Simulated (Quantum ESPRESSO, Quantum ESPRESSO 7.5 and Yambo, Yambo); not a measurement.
# Quasiparticle gap of SnS2 (P-3m1) in Yambo

Aim: the G0W0 gap of SnS2 (P-3m1) on PBE, step by step.

Main program and level: Quantum ESPRESSO 7.5 and Yambo 5.3.0; PBE and many-body steps on it, plane waves.

This is a report of a sequence of runs, with most program output left out.

### 1. The structure

Symmetry: P-3m1, No. 164, trigonal system. The conventional cell has a = 3.646 Å, b = 3.646 Å, c = 5.893 Å, α = 90.00°, β = 90.00°, γ = 120.00°. Sn has 6 S at 2.58 Å nearest. Nearest to S lie 3 Sn at 2.58 Å. Farther neighbours and most contacts between anions are not listed.

As a file:

```cif
data_structure
_symmetry_space_group_name_H-M 'P-3m1'
_symmetry_Int_Tables_number 164
_cell_length_a 3.6456
_cell_length_b 3.6456
_cell_length_c 5.8934
_cell_angle_alpha 90.000
_cell_angle_beta 90.000
_cell_angle_gamma 120.000
_cell_volume 67.83
loop_
_atom_site_label
_atom_site_type_symbol
_atom_site_symmetry_multiplicity
_atom_site_Wyckoff_symbol
_atom_site_fract_x
_atom_site_fract_y
_atom_site_fract_z
_atom_site_occupancy
Sn1 Sn 1 a 0.00000 0.00000 0.00000 1
S1 S 2 d 0.33333 0.66667 0.25275 1
```

Geometry: measured lattice (from a paper); atoms relaxed with PBE; the structure entry is the Materials Project's. The runs that relaxed it are not among those shown.

### 2. Ground state

This step: Quantum ESPRESSO 7.5; DFT, PBE, plane waves, norm-conserving pseudopotentials.

The ground-state density comes first.

The input, pw.in:

```
&control
  calculation = 'scf'
  prefix = 'x'
  outdir = 'o'
  pseudo_dir = 'pseudo'
/
&system
  ibrav = 0
  nat = 3
  ntyp = 2
  ecutwfc = 84.0
  nbnd = 22
  force_symmorphic = .true.
/
&electrons
  conv_thr = 1e-10
  electron_maxstep = 80
  mixing_beta = 0.5
/
ATOMIC_SPECIES
  Sn 118.71 Sn.upf
  S 32.06 S.upf
CELL_PARAMETERS angstrom
  3.6455998776 0.0000000284 0.0000000000
  -1.8227999634 3.1571820918 0.0000000000
  0.0000000000 0.0000000000 5.8934000000
ATOMIC_POSITIONS crystal
  Sn 0.0000000000 0.0000000000 0.0000000000
  S 0.3333333333 0.6666666667 0.2527495610
  S 0.6666666667 0.3333333333 0.7472504390
K_POINTS automatic
  6 6 4 0 0 0
```

Command:

```console
$ OMP_NUM_THREADS=1 mpirun -n 16 pw.x -nk 8 -in pw.in > pw.out
```

Run time: 5 s. Hardware: 16 MPI ranks of Arm Neoverse V2, shared host; peak memory 0.95 GiB.

This step gave:

| Quantity | Value |
| --- | --- |
| total energy | -6630.9334 eV |
| gap | 1.444 eV |
| k of the valence top | 0, 0, 0 |
| k of the conduction bottom | 0, -0.5, 0.25 |
| least direct gap | 1.885 eV |

The gap is indirect, with the least direct gap 0.44 eV higher.

### 3. Bands along the symmetry lines

Levels along a band path, at the cheap level, show where the edges lie and whether the meshes to come will hold them.

The input, pw.in:

```
&control
  calculation = 'bands'
  prefix = 'x'
  outdir = 'o'
  pseudo_dir = 'pseudo'
/
&system
  ibrav = 0
  nat = 3
  ntyp = 2
  ecutwfc = 84.0
  nbnd = 23
  force_symmorphic = .true.
/
&electrons
  conv_thr = 1e-9
  electron_maxstep = 80
  diago_full_acc = .true.
  diago_thr_init = 5e-6
/
ATOMIC_SPECIES
  Sn 118.71 Sn.upf
  S 32.06 S.upf
CELL_PARAMETERS angstrom
  3.6455998776 0.0000000284 0.0000000000
  -1.8227999634 3.1571820918 0.0000000000
  0.0000000000 0.0000000000 5.8934000000
ATOMIC_POSITIONS crystal
  Sn 0.0000000000 0.0000000000 0.0000000000
  S 0.3333333333 0.6666666667 0.2527495610
  S 0.6666666667 0.3333333333 0.7472504390
K_POINTS crystal
  75
  0.00000000 0.00000000 0.00000000 1
  0.06250000 -0.00000000 0.00000000 1
  0.12500000 -0.00000001 0.00000000 1
  0.18750000 -0.00000001 0.00000000 1
  0.25000001 -0.00000001 0.00000000 1
  0.31250001 -0.00000001 0.00000000 1
  0.37500001 -0.00000002 0.00000000 1
  0.43750001 -0.00000002 0.00000000 1
  0.50000001 -0.00000002 0.00000000 1
  0.47916668 0.04166665 0.00000000 1
  0.45833334 0.08333331 0.00000000 1
  0.43750001 0.12499998 0.00000000 1
  0.41666667 0.16666665 0.00000000 1
  0.39583334 0.20833331 0.00000000 1
  0.37500001 0.24999998 0.00000000 1
  0.35416667 0.29166664 0.00000000 1
  0.33333334 0.33333331 0.00000000 1
  0.29166667 0.29166665 0.00000000 1
  0.25000000 0.24999998 0.00000000 1
  0.20833334 0.20833332 0.00000000 1
  0.16666667 0.16666665 0.00000000 1
  0.12500000 0.12499999 0.00000000 1
  0.08333334 0.08333333 0.00000000 1
  0.04166667 0.04166666 0.00000000 1
  0.00000000 0.00000000 0.00000000 1
  0.00000000 0.00000000 0.06250000 1
  0.00000000 0.00000000 0.12500000 1
  0.00000000 0.00000000 0.18750000 1
  0.00000000 0.00000000 0.25000000 1
  0.00000000 0.00000000 0.31250000 1
  0.00000000 0.00000000 0.37500000 1
  0.00000000 0.00000000 0.43750000 1
  0.00000000 0.00000000 0.50000000 1
  0.06250000 -0.00000000 0.50000000 1
  0.12500000 -0.00000001 0.50000000 1
  0.18750000 -0.00000001 0.50000000 1
  0.25000001 -0.00000001 0.50000000 1
  0.31250001 -0.00000001 0.50000000 1
  0.37500001 -0.00000002 0.50000000 1
  0.43750001 -0.00000002 0.50000000 1
  0.50000001 -0.00000002 0.50000000 1
  0.47916668 0.04166665 0.50000000 1
  0.45833334 0.08333331 0.50000000 1
  0.43750001 0.12499998 0.50000000 1
  0.41666667 0.16666665 0.50000000 1
  0.39583334 0.20833331 0.50000000 1
  0.37500001 0.24999998 0.50000000 1
  0.35416667 0.29166664 0.50000000 1
  0.33333334 0.33333331 0.50000000 1
  0.29166667 0.29166665 0.50000000 1
  0.25000000 0.24999998 0.50000000 1
  0.20833334 0.20833332 0.50000000 1
  0.16666667 0.16666665 0.50000000 1
  0.12500000 0.12499999 0.50000000 1
  0.08333334 0.08333333 0.50000000 1
  0.04166667 0.04166666 0.50000000 1
  0.00000000 0.00000000 0.50000000 1
  0.50000001 -0.00000002 0.50000000 1
  0.50000001 -0.00000002 0.43750000 1
  0.50000001 -0.00000002 0.37500000 1
  0.50000001 -0.00000002 0.31250000 1
  0.50000001 -0.00000002 0.25000000 1
  0.50000001 -0.00000002 0.18750000 1
  0.50000001 -0.00000002 0.12500000 1
  0.50000001 -0.00000002 0.06250000 1
  0.50000001 -0.00000002 0.00000000 1
  0.33333334 0.33333331 0.50000000 1
  0.33333334 0.33333331 0.43750000 1
  0.33333334 0.33333331 0.37500000 1
  0.33333334 0.33333331 0.31250000 1
  0.33333334 0.33333331 0.25000000 1
  0.33333334 0.33333331 0.18750000 1
  0.33333334 0.33333331 0.12500000 1
  0.33333334 0.33333331 0.06250000 1
  0.33333334 0.33333331 0.00000000 1
```

Command:

```console
$ OMP_NUM_THREADS=1 mpirun -n 16 pw.x -nk 16 -in pw.in > pw.out
```

It took 4.1 s on 16 MPI ranks; peak memory 0.95 GiB; 63 s of CPU time.

This step gave:

```
gap                        : 1.368 eV
k of the valence top       : 0.0833, 0.0833, 0
k of the conduction bottom : 0.5, 0, 0.3125
least direct gap           : 1.885 eV
```

The gap is 1.368 eV, −0.076 eV from the run before at this level.

Electronic bands along the path, in eV, zero at the top of the highest filled band:

| point | band 14 | band 15 | band 16 | band 17 | band 18 | band 19 | band 20 | band 21 |
| --- | --- | --- | --- | --- | --- | --- | --- | --- |
| Γ | -0.60 | -0.35 | -0.35 | -0.03 | 1.89 | 3.70 | 5.45 | 5.45 |
| halfway | -2.17 | -1.81 | -0.21 | -0.14 | 2.58 | 4.66 | 6.11 | 6.24 |
| M | -2.78 | -2.49 | -1.09 | -0.29 | 1.70 | 4.45 | 5.87 | 6.03 |
| halfway | -3.12 | -2.72 | -1.19 | -1.13 | 2.02 | 5.75 | 6.09 | 6.67 |
| K | -3.52 | -3.19 | -1.46 | -1.46 | 1.91 | 6.83 | 6.83 | 7.68 |
| halfway | -3.24 | -1.27 | -1.16 | -0.17 | 2.72 | 5.66 | 5.74 | 6.38 |
| Γ | -0.60 | -0.35 | -0.35 | -0.03 | 1.89 | 3.70 | 5.45 | 5.45 |
| halfway | -0.65 | -0.65 | -0.27 | -0.27 | 2.61 | 3.74 | 5.31 | 5.31 |
| A | -0.69 | -0.69 | -0.20 | -0.20 | 3.10 | 3.76 | 5.18 | 5.18 |
| halfway | -1.65 | -1.63 | -1.33 | -0.40 | 2.30 | 5.14 | 6.24 | 6.37 |
| L | -2.31 | -1.83 | -0.76 | -0.66 | 1.43 | 4.64 | 5.46 | 6.34 |
| halfway | -3.39 | -2.59 | -0.58 | -0.41 | 2.29 | 5.08 | 5.82 | 6.24 |
| H | -4.06 | -3.58 | -0.37 | -0.37 | 2.96 | 5.24 | 5.24 | 6.98 |
| halfway | -2.58 | -1.76 | -0.87 | -0.76 | 2.70 | 5.34 | 6.31 | 6.31 |
| A | -0.69 | -0.69 | -0.20 | -0.20 | 3.10 | 3.76 | 5.18 | 5.18 |
| jump to L | -2.31 | -1.83 | -0.76 | -0.66 | 1.43 | 4.64 | 5.46 | 6.34 |
| halfway | -2.41 | -2.38 | -0.75 | -0.47 | 1.41 | 4.56 | 6.18 | 6.41 |
| M | -2.78 | -2.49 | -1.09 | -0.29 | 1.70 | 4.45 | 5.87 | 6.03 |
| jump to H | -4.06 | -3.58 | -0.37 | -0.37 | 2.96 | 5.24 | 5.24 | 6.98 |
| halfway | -3.83 | -3.39 | -0.90 | -0.90 | 2.41 | 5.97 | 5.97 | 7.35 |
| K | -3.52 | -3.19 | -1.46 | -1.46 | 1.91 | 6.83 | 6.83 | 7.68 |

### 4. Empty states on the mesh, 3×3×2 mesh, 117 bands

The sums over transitions need many empty states on a uniform mesh; this step solves for them.

The input, pw.in:

```
&control
  calculation = 'nscf'
  prefix = 'x'
  outdir = 'o'
  pseudo_dir = 'pseudo'
/
&system
  ibrav = 0
  nat = 3
  ntyp = 2
  ecutwfc = 84.0
  nbnd = 117
  force_symmorphic = .true.
/
&electrons
  conv_thr = 1e-9
  electron_maxstep = 80
  diago_full_acc = .true.
  diago_thr_init = 5e-6
/
ATOMIC_SPECIES
  Sn 118.71 Sn.upf
  S 32.06 S.upf
CELL_PARAMETERS angstrom
  3.6455998776 0.0000000284 0.0000000000
  -1.8227999634 3.1571820918 0.0000000000
  0.0000000000 0.0000000000 5.8934000000
ATOMIC_POSITIONS crystal
  Sn 0.0000000000 0.0000000000 0.0000000000
  S 0.3333333333 0.6666666667 0.2527495610
  S 0.6666666667 0.3333333333 0.7472504390
K_POINTS automatic
  3 3 2 0 0 0
```

Command:

```console
$ OMP_NUM_THREADS=1 mpirun -n 16 pw.x -nk 4 -in pw.in > pw.out
```

It took 4 s on 16 MPI ranks; peak memory 0.95 GiB.

This step gave:

```
gap                                                           : 1.870 eV
k of the valence top                                          : 0, 0, 0
k of the conduction bottom                                    : 0, 0.3333, -0.5
least direct gap                                              : 1.920 eV
k points computed                                             : 6
lowest point of the top converged band, above the valence top : 65.6509 eV
```

On this mesh the gap is 1.870 eV. The earlier step found 1.444 eV, so this mesh misses an edge.

### 5. Conversion and set-up

This step: Yambo 5.3.0; conversion and set-up on PBE, plane waves, norm-conserving pseudopotentials.

The states are converted to the many-body program's format and the q mesh is built.

Command:

```console
$ (cd o/x.save; p2y > p2y.log; mv SAVE ../..); yambo > setup.log
```

### 6. Screening and self-energy, 3×3×2 mesh, 117 bands, screening to 129.3 eV

G0W0 replaces the xc potential by the self-energy, built once from these orbitals. Only a window of levels is corrected, while the sums run over the empty bands that the input names.

This step: G0W0 on PBE, plane waves, norm-conserving pseudopotentials.

The input, gw1.in:

```
HF_and_locXC
gw0
dyson
ppa
em1d
rim_cut
RandQpts= 1000000
RandGvec= 1 RL
EXXRLvcs= 84 Ry
VXCRLvcs= 336 Ry
Chimod= "HARTREE"
% BndsRnXp
 1 | 117 |
%
NGsBlkXp= 9.5 Ry
% LongDrXp
 1 | 1 | 1 |
%
% GbndRnge
 1 | 117 |
%
DysSolver= "n"
ExtendOut
PPAPntXp= 27.21138 eV
% QPkrange
 1 | 1 | 16 | 19 |
 4 | 4 | 16 | 19 |
%
```

Command:

```console
$ OMP_NUM_THREADS=1 mpirun -n 16 yambo -F gw1.in -J gw1 -C gw1 > gw1.log
```

This step gave:

| Quantity | Value |
| --- | --- |
| G0W0 gap on the points computed | 2.761 eV |
| starting gap on the mesh | 1.870 eV |
| k of the valence top | 0, 0, 0 |
| k of the conduction bottom | 0, 0.3333, -0.5 |
| least direct G0W0 gap on the computed points | 2.831 eV |
| Z at the valence top | 0.7727 |
| Z at the conduction bottom | 0.7953 |

The gap on the mesh goes from 1.87 eV to 2.76 eV, a correction of +0.89 eV. The start differs from the 1.44 eV found before because the two sample other k points.

Limits: finite bands, cutoff and mesh; no spin-orbit coupling; coarse k mesh. v1 is the top filled band, c1 the lowest empty one. The levels before and after the correction (eV, zero at the valence-band top of each column):

|  | conduction bottom | valence top |
| --- | --- | --- |
| Kohn-Sham | 1.87 | 0.00 |
| G0W0 | 2.76 | 0.00 |

|  | level | energy (eV) |
| --- | --- | --- |
| Kohn-Sham | Γ v2 | -0.317 |
| Kohn-Sham | Γ v1 | 0.000 |
| Kohn-Sham | Γ c1 | 1.920 |
| Kohn-Sham | Γ c2 | 3.729 |
| Kohn-Sham | (0 0.333 -0.5) v2 | -1.051 |
| Kohn-Sham | (0 0.333 -0.5) v1 | -0.501 |
| Kohn-Sham | (0 0.333 -0.5) c1 | 1.870 |
| Kohn-Sham | (0 0.333 -0.5) c2 | 4.985 |
| G0W0 | Γ v2 | -0.299 |
| G0W0 | Γ v1 | 0.000 |
| G0W0 | Γ c1 | 2.831 |
| G0W0 | Γ c2 | 4.532 |
| G0W0 | (0 0.333 -0.5) v2 | -1.129 |
| G0W0 | (0 0.333 -0.5) v1 | -0.515 |
| G0W0 | (0 0.333 -0.5) c1 | 2.761 |
| G0W0 | (0 0.333 -0.5) c2 | 5.782 |

### 7. Where the time went

Times are wall times on the hardware named with each run, good to a factor of about two.

| step | time | memory (GiB) |
| --- | --- | --- |
| ground state | 5 s | 0.95 |
| bands along the symmetry lines | 4.1 s | 0.95 |
| empty states on the mesh | 4 s | 0.95 |

### 8. Summary of results

- PBE gap: 1.37 eV, indirect
- G0W0 gap on the mesh: 2.76 eV
- G0W0 gap over the zone (rigid shift): 2.26 eV
- GW settings: 3×3×2 mesh, 117 bands, screening to 129.3 eV, Godby-Needs plasmon pole
- known limits: not at the basis limit; no spin-orbit coupling; coarse k mesh

What this shows: G0W0 moves the gap on the mesh from 1.87 eV to 2.76 eV (+0.89 eV), with Z of 0.77 and 0.80 at the edges. The mesh misses the band edges by 0.50 eV in all; a rigid shift gives 2.26 eV for the zone. Only 2 of the mesh's irreducible points were corrected, so a valley elsewhere could overtake. The dearest step here is «screening and self-energy». Bands and cutoff are finite, so the gap is not at the basis limit. The miss can reach some tenths of an eV and take either sign; the mesh is an error of its own. In the G0W0 run levels were corrected at 2 k points alone, so a gap called «on the mesh» is the least over those, and an edge elsewhere would be missed. A denser mesh or path gives a starting gap of 1.37 eV: the GW mesh misses a band edge, so its gaps are not the fundamental one. The 3×3×2 mesh is coarse for this cell, which bears on the long-range parts of exchange and screening. The many-body steps are scalar-relativistic: spin-orbit coupling is not in them.

[Paths, hosts, dates, memory and timing lines, banners, echoed tables and standing remarks are left out of the program output.]

[Logs are printed without paths, hosts, clocks, repeated set-up lines and the standing remarks that a program may print on its own settings, such as how far it seeks lower states.]

[Runs of the session that timed out or met a known fault of the program may be left out.]

[Hosts, paths, dates, database ids (printed as entryN), source tags and the programs' standing remarks are cut or masked in the printed files.]
